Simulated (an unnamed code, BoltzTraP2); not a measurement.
# GaP: band edges, effective masses and transport

How do electrons and holes move in GaP? Find the band edges, their curvature and the transport coefficients against doping.

Program: the unnamed code. Level of theory: DFT LDA, scalar-relativistic, plane waves, PAW. Results are calculated unless marked as measured.

Report form: the programs' logs are mostly left out.

### 1. The starting structure

It takes space group R-3m (No. 166, trigonal). Conventional cell: a = 3.886 Å, b = 3.886 Å, c = 19.292 Å, α = 90.00°, β = 90.00°, γ = 120.00°. Nearest to Ga lie 3 P at 2.40 Å and 1 Ga at 2.49 Å. Nearest to P lie 1 P at 2.21 Å and 3 Ga at 2.40 Å. Farther neighbours are not listed.

### 2. A first look on a coarse mesh

A cheap first run: it tells metal from semiconductor and sets the mesh and the occupations of what follows.

input.yaml

```yaml
crystal:
  lattice:
    - [1.943015, 1.1218, 6.43081]
    - [-1.943015, 1.1218, 6.43081]
    - [0.0, -2.243601, 6.43081]
  atoms:
    - { symbol: Ga, position: [0.435372, 0.435372, 0.435372] }
    - { symbol: Ga, position: [0.564628, 0.564628, 0.564628] }
    - { symbol: P, position: [0.057389, 0.057389, 0.057389] }
    - { symbol: P, position: [0.942611, 0.942611, 0.942611] }
kpoints:
  mp_grid: { grid: [6, 6, 6] }
hamiltonian:
  xc: lda
scf:
  occupations: { method: gaussian, width: 0.1 }
output:
  forces: true
  stress: true
  eigenvalues: true
```

Started as:

```console
$ dft run input.yaml --threads 2 --pin off --max-ram 5120MiB --backend cpu --events-out ev --progress --plain --runs-dir out
```

Wall time 0.92 s (2 threads of Intel Xeon 6975P-C (Granite Rapids), shared host); peak memory 0.38 GiB.

This step gave:

* free energy: -8866.9267 eV
* pressure: -4.772 GPa
* energy per atom: -2216.7317 eV
* volume per atom: 21.03 Å³
* VBM k: 0, 0, 0
* CBM k: 0, -0.5, -0.5
* gap on the ground-state mesh: 0.7068 eV
* direct gap on the ground-state mesh: 0.9602 eV

Force by atom:

```
atom  x (eV/Å)  y (eV/Å)  z (eV/Å)   size
 Ga1     0.000     0.000     0.045  0.045
 Ga2     0.000     0.000    -0.045  0.045
  P3     0.000     0.000     0.130  0.130
  P4     0.000     0.000    -0.130  0.130
```

The cell starts stretched (-4.8 GPa), and the mesh shows a gap of 0.71 eV.

### 3. Relaxation

Gaps and masses hang on the geometry, which is therefore relaxed at this level first.

input.yaml, the sections that differ from step 2:

```yaml
kpoints:
  mp_grid: { grid: [9, 9, 9] }
scf:
  occupations: { method: gaussian, width: 0.02 }
output:
  forces: true
  stress: true
  eigenvalues: true
  write_density: true
  write_potential: true
  elf: true
  volumetric_format: npy
relax:
  adjacent_minimum: "off"
  f_tol: 0.005
  max_steps: 80
  cell: { stress_tol: 0.05 }
# crystal, hamiltonian: as in step 2
```

Run time: 16 s. Hardware: 2 threads; peak memory 0.48 GiB.

The steps of the relaxation:

```
step  energy less that of the first step (eV)  largest force component (eV/Å)  pressure (GPa)  volume (Å³)
   1                                   0.0000                          0.1244           -4.78        84.10
   2                                  -0.0842                          0.1028           -1.46        80.01
   3                                  -0.0915                          0.0299            0.25        78.35
   4                                  -0.0918                          0.0039            0.01        78.56
  5*                                  -0.0906                          0.0037            0.00        78.56
   6                                  -0.0906                          0.0003            0.00        78.56
  7*                                  -0.0906                          0.0003            0.00        78.56
```

Relaxation steps marked * repeat the geometry before them on a plane-wave basis chosen anew for their cell, so energy and pressure can jump there.

Forces are held to the 12 operations that the run works with; a distortion that breaks them can't arise in this run.

```
conventional cell, symmetrised  before   after  change
                         a (Å)   3.886   3.795  -2.3 %
                         b (Å)   3.886   3.795  -2.3 %
                         c (Å)  19.292  18.893  -2.1 %
              volume (Å³/atom)   21.03   19.64  -6.6 %
```

The atoms that moved most (Å, as changes of fractional coordinates times the final cell):

```
atom     dx     dy      dz  length
  P3  0.000  0.000   0.013   0.013
  P4  0.000  0.000  -0.013   0.013
 Ga2  0.000  0.000  -0.011   0.011
 Ga1  0.000  0.000   0.011   0.011
```

The relaxed structure:

```xyz
4
Lattice="1.8977 1.0956 6.2977 -1.8977 1.0956 6.2977 0.0000 -2.1913 6.2977" Properties=species:S:1:pos:R:3 pbc="T T T"
Ga    0.0000    0.0000    8.2366
Ga    0.0000    0.0000   10.6566
P     0.0000    0.0000    1.0968
P     0.0000    0.0000   17.7964
```

Numbers from this step:

```yaml
free_energy: -8867.0341 eV
pressure: -0.002642 GPa
energy_per_atom: -2216.7585 eV
volume_per_atom: 19.64 Å³
cbm_k: 0.1111, -0.4444, -0.4444
gap_on_the_ground_state_mesh: 0.7427 eV
direct_gap_on_the_ground_state_mesh: 1.147 eV
```

ELF in the ac plane of the conventional cell at fractional y = 0.000, with atoms of Ga and P within 0.2 Å of it. It is the smooth field of the valence electrons, not physical close to the nuclei.

Ten even steps from '_' (0.02) to '@' (0.83), each cell a mean:
```
**##%%##++--....::==**####**
__--%%@@%%**--::==##@@@@**..
++**##**++----::--==**####**
........::--====----::......
______..::--====----::..____
____..--==++******++==::____
____..==**%%@@@@@@##++::..__
______..::==++++==--::______
....::--====++++++==--::....
..::--==##%%%%%%%%##++--::::
____::--============--::..__
++++++++--::____..::==++++++
----====--::......::======--
____::--==++++++++++==::..__
::::--==##%%%%%%%%##**==--::
......::----======--::......
______..--++****++==::..____
____..==**%%@@@@@@%%++--..__
____..::====++++++==--..____
______..::--======--..______
....::::::----------::::::..
++##%%%%**==--::--++##%%##**
__::##@@%%**--::==##@@@@++..
%%%%%%**==::..__..--++##%%%%
```
Columns run along a (3.8 Å), rows up along c (18.9 Å), edges of the conventional cell, whose origin can differ from the input's. Atoms in or near the plane, at fractional coordinates: Ga at (0.00, 0.44), Ga at (0.00, 0.56), P at (0.00, 0.06), P at (0.00, 0.94).

Electrostatic potential energy in the ac plane of the conventional cell at fractional y = 0.000, with atoms of Ga and P within 0.2 Å of it. With pseudopotentials it is smooth inside the atoms' cores, unlike the true potential.

Ten even steps from '0' (-37 eV) to '9' (11 eV), each cell a mean:
```
23589999998742
00268999998400
67899988899876
99999999999999
99999999999999
99999888899999
99999888899999
99999999999999
99999999999999
55689988898765
44468999998544
66789999999876
56789999999765
44468999998544
66789988899876
99999999999999
99999999999999
99999888899999
99999888899999
99999999999999
99999999999999
45789888899864
00168999998400
44689999999864
```
Columns run along a (3.8 Å; values clipped at the 3rd and 97th percentile), rows up along c (18.9 Å), edges of the conventional cell, whose origin can differ from the input's. Atoms in or near the plane, at fractional coordinates: Ga at (0.00, 0.44), Ga at (0.00, 0.56), P at (0.00, 0.06), P at (0.00, 0.94).

Valence density in the ac plane of the conventional cell at fractional y = 0.000, with atoms of Ga and P within 0.2 Å of it. It is the smooth field of the valence electrons, not physical close to the nuclei.

Ten steps, logarithmic in the rise over the least value, from '_' (0 e/Å³) to '@' (29 e/Å³), each cell a mean:
```
::::::....__________....::::
....::::....____......::::..
............................
____________________________
____________________________
________............________
________......::....________
______________..____________
____________________________
++==::..................--++
@@##==::..________....::++@@
--::....______________..::::
++--::..______________..::==
@@%%==::......__......::++@@
--::....................::--
____________________________
____________......__________
________....::::....________
__________..........________
____________________________
____________________________
..::....................::::
__..::::....______....::::..
::::::..____________....::::
```
Columns run along a (3.8 Å), rows up along c (18.9 Å), edges of the conventional cell, whose origin can differ from the input's. Atoms in or near the plane, at fractional coordinates: Ga at (0.00, 0.44), Ga at (0.00, 0.56), P at (0.00, 0.06), P at (0.00, 0.94).

### 4. Tight relaxation

The runs that follow take small differences, which need a base closer to rest than an ordinary relaxation gives.

input.yaml

```yaml
crystal:
  lattice:
    - [1.8976971124, 1.0956357755, 6.2977165422]
    - [-1.8976971124, 1.0956357755, 6.2977165422]
    - [0.0, -2.1912720406, 6.297716457]
  atoms:
    - { symbol: Ga, position: [0.4359566878, 0.4359566878, 0.4359566878] }
    - { symbol: Ga, position: [0.5640433122, 0.5640433122, 0.5640433122] }
    - { symbol: P, position: [0.0580516794, 0.0580516794, 0.0580516794] }
    - { symbol: P, position: [0.9419483206, 0.9419483206, 0.9419483206] }
kpoints:
  mp_grid: { grid: [9, 9, 9] }
hamiltonian:
  xc: lda
scf:
  occupations: { method: fixed }
output:
  forces: true
  stress: true
  eigenvalues: true
relax:
  adjacent_minimum: "off"
  f_tol: 0.001
  max_steps: 60
  cell: { stress_tol: 0.01 }
```

It took 4.6 s on 2 threads; peak memory 0.45 GiB.

Little changed from the start: no atom moved by 0.005 Å and no cell edge by 0.1 %.

### 5. Band mesh and path

Transport needs the bands over the whole zone. They are solved at fixed density on 18×18×18 points, with empty bands.

input.yaml, the sections that differ from step 4:

```yaml
kpoints:
  mp_grid: { grid: [9, 9, 9] }
  band_path:
    path:
      - [[0.0, 0.0, 0.0], [0.5, 0.5, 0.5], [0.81315548, 0.18684452, 0.5]]
      - [[0.5, -0.18684452, 0.18684452], [0.5, 0.0, 0.0], [0.0, 0.0, 0.0], [0.34342226, -0.34342226, 0.0]]
      - [[0.65657774, 0.0, 0.34342226], [0.5, 0.0, 0.5], [0.0, 0.0, 0.0]]
    npoints: 8
scf:
  occupations: { method: gaussian, width: 0.01 }
  n_extra_bands: 10
output:
  eigenvalues: true
  boltztrap: { nscf_kmesh: [18, 18, 18] }
checkpoint:
  read: start.run
  write: ck
  compress: false
  write_wavefunctions: false
  write_every: 100000
# crystal, hamiltonian: as in step 4
# relax: removed
```

Run time: 12 s. Hardware: 2 threads; peak memory 0.78 GiB; 23 s of CPU time.

The electronic bands at the labelled points (eV, zero at the Fermi level of the run; v1 is the highest filled band, c1 the lowest empty one):

```
     point     v4     v3     v2     v1    c1    c2    c3    c4
         Γ  -2.21  -0.61  -0.37  -0.37  0.78  1.47  2.34  3.24
   halfway  -2.16  -2.16  -0.52  -0.52  0.79  2.19  3.33  3.33
         T  -2.10  -2.10  -0.67  -0.67  0.81  2.10  3.43  3.43
   halfway  -4.30  -3.38  -2.07  -2.02  1.83  2.49  3.12  4.01
        H2  -4.80  -4.72  -4.03  -1.69  1.27  1.93  4.61  5.04
jump to H0  -4.80  -4.72  -4.03  -1.69  1.27  1.93  4.61  5.04
   halfway  -5.13  -4.16  -4.05  -2.29  2.64  2.66  3.85  4.40
         L  -5.12  -3.35  -3.30  -2.30  1.13  2.18  3.25  4.06
   halfway  -3.77  -2.86  -1.72  -1.54  1.72  2.16  2.66  4.60
         Γ  -2.21  -0.61  -0.37  -0.37  0.78  1.47  2.34  3.24
   halfway  -4.45  -3.50  -2.81  -1.10  2.12  3.02  3.35  3.82
        S0  -5.03  -4.37  -4.27  -1.74  1.14  2.93  3.26  5.22
jump to S2  -5.03  -4.37  -4.27  -1.74  1.14  2.93  3.26  5.22
   halfway  -4.47  -4.28  -2.97  -1.24  0.60  2.02  2.36  3.36
         F  -4.37  -3.66  -1.69  -0.99  0.28  0.90  1.18  3.55
   halfway  -4.10  -3.04  -1.26  -1.17  1.35  1.64  3.26  3.84
         Γ  -2.21  -0.61  -0.37  -0.37  0.78  1.47  2.34  3.24
```

On this path the gap is indirect, 0.65 eV, with the valence top at Γ and the conduction bottom at F. The least direct gap is 1.15 eV.

### 6. Search between mesh points

An extremum need not lie on a mesh point. Small steps around each candidate give slope and curvature, and a Newton step moves towards the true extremum.

input.yaml, the sections that differ from step 5:

```yaml
kpoints:
  mp_grid: { grid: [9, 9, 9] }
output:
  eigenvalues: true
  eigenstates:
    kpoints:
      - [0.055555556, 0.055555556, 0.055555556]
      - [0.071833956, 0.039277155, 0.055555556]
      - [0.064953893, 0.064953893, 0.036758877]
      - [0.109577217, 0.109577217, 0.109577216]
      - [0.073711751, 0.050690616, 0.042264296]
      - [0.060420495, 0.03739936, 0.068846815]
      - [0.105265206, 0.082244071, 0.093754638]
      - [0.02886704, 0.005845905, 0.017356473]
      - [0.100400267, 0.100400267, 0.080463379]
      - [0.024002101, 0.024002101, 0.004065214]
      - [0.039277155, 0.071833956, 0.055555556]
      - [0.046157218, 0.046157218, 0.074352234]
      - [0.001533894, 0.001533894, 0.001533895]
      - [0.03739936, 0.060420495, 0.068846815]
      - [0.050690616, 0.073711751, 0.042264296]
      - [0.005845905, 0.02886704, 0.017356473]
      - [0.082244071, 0.105265206, 0.093754638]
      - [0.010710845, 0.010710845, 0.030647732]
      - [0.08710901, 0.08710901, 0.107045897]
# crystal, hamiltonian, scf, checkpoint: as in step 5
```

Run time: 2.4 s. Hardware: 2 threads; peak memory 0.45 GiB; 4.7 s of CPU time.

### 7. Search between mesh points

input.yaml, the sections that differ from step 6:

```yaml
output:
  eigenvalues: true
  eigenstates:
    kpoints:
      - [0.080613188, 0.080613188, 0.080613188]
      - [0.086039321, 0.075187055, 0.080613188]
      - [0.083745967, 0.083745967, 0.074347628]
      - [0.098620408, 0.098620408, 0.098620408]
      - [0.086665253, 0.078991542, 0.076182768]
      - [0.082234834, 0.074561123, 0.085043608]
      - [0.097183071, 0.08950936, 0.093346215]
      - [0.071717016, 0.064043305, 0.067880161]
      - [0.095561425, 0.095561425, 0.088915796]
      - [0.07009537, 0.07009537, 0.063449741]
      - [0.075187055, 0.086039321, 0.080613188]
      - [0.077480409, 0.077480409, 0.086878748]
      - [0.062605968, 0.062605968, 0.062605968]
      - [0.074561123, 0.082234834, 0.085043608]
      - [0.078991542, 0.086665253, 0.076182768]
      - [0.064043305, 0.071717016, 0.067880161]
      - [0.08950936, 0.097183071, 0.093346215]
      - [0.065664951, 0.065664951, 0.07231058]
      - [0.091131006, 0.091131006, 0.097776635]
# crystal, kpoints, hamiltonian, scf, checkpoint: as in step 6
```

It took 2.4 s on 2 threads; peak memory 0.45 GiB; 4.6 s of CPU time.

### 8. Effective masses

The curvature is taken from levels at small steps around each extremum, in 13 directions and at two step lengths.

input.yaml, the sections that differ from step 7:

```yaml
output:
  eigenvalues: true
  eigenstates:
    kpoints:
      - [0.0, -0.5, -0.5]
      - [0.002416223, -0.502416223, -0.5]
      - [0.001395007, -0.498604993, -0.502790014]
      - [0.008018502, -0.491981498, -0.491981498]
      - [0.002694946, -0.500722109, -0.501972838]
      - [0.000722109, -0.502694946, -0.498027162]
      - [0.007378465, -0.496038591, -0.494330063]
      - [-0.003961409, -0.507378465, -0.505669937]
      [... 151 more points cut here ...]
# crystal, kpoints, hamiltonian, scf, checkpoint: as in step 7
```

Elapsed: 4.7 s, on 2 threads; peak memory 0.45 GiB; 9.1 s of CPU time.

This step gave:

| Item | Value |
| --- | --- |
| gap | 0.6524 eV |
| least direct gap at the extrema | 1.147 eV |

Principal masses from central differences at 0.008 and 0.03 1/Å; none where several bands meet, where no mass tensor could be fitted or where the gap at the point is too small for a parabola. Band extrema:

```
      band     point      k1      k2      k3  valleys in the zone  degeneracy  E - E_VBM (eV)  direct gap there (eV)  m1 (m_e)  m2 (m_e)  m3 (m_e)  DOS mass of one valley (m_e)  conductivity mass (m_e)  non-parabolicity (1/eV)
conduction         F       0    -0.5    -0.5                    3           1          0.6524                   1.27     0.168     0.357     0.406                          0.29                    0.267                        -
conduction  Γ-T 0.16  0.0818  0.0818  0.0818                    2           1           1.144                  1.164      0.15      0.15      4.93                          0.48                    0.221                        -
   valence         Γ       0       0       0                    1           2               0                  1.147         -         -         -                             -                        -                        -
```

Cartesian directions of the cell. Directional masses, by row:

```
      band     point  branch from the edge  offset from the edge (eV)  m along 100 (m_e)  m along 010 (m_e)  m along 001 (m_e)  m along 110 (m_e)  m along 101 (m_e)  m along 011 (m_e)  m along 111 (m_e)
conduction         F                     1                          0              0.247              0.311              0.253               0.23                0.4              0.366              0.378
conduction  Γ-T 0.16                     1                          0               0.15               0.15               5.07               0.15               0.29               0.29              0.221
   valence         Γ                     1                          0              0.483              0.483               1.28              0.483              0.796               1.82              0.464
   valence         Γ                     2                          0             0.0916             0.0916               1.28             0.0916              0.167              0.149              0.143
```

The band alignment (eV, zero at the valence-band maximum):

```
                     energy (eV)
       conduction F         0.65
conduction Γ-T 0.16         1.14
          valence Γ         0.00
          valence Γ         0.00
```

The refined gap is 0.652 eV, 90 meV under the value on the ground-state mesh, which misses an extremum.

(Part 1 of 3 ends here.)

[Launcher and loader lines and one remark on files are left out of these logs.]

[Logs are printed without paths, hosts, clocks, repeated set-up lines and the standing remarks that a program may print on its own settings, such as how far it seeks lower states.]

[Hosts, paths, dates, database ids (printed as entryN), source tags and the programs' standing remarks are cut or masked in the printed files.]
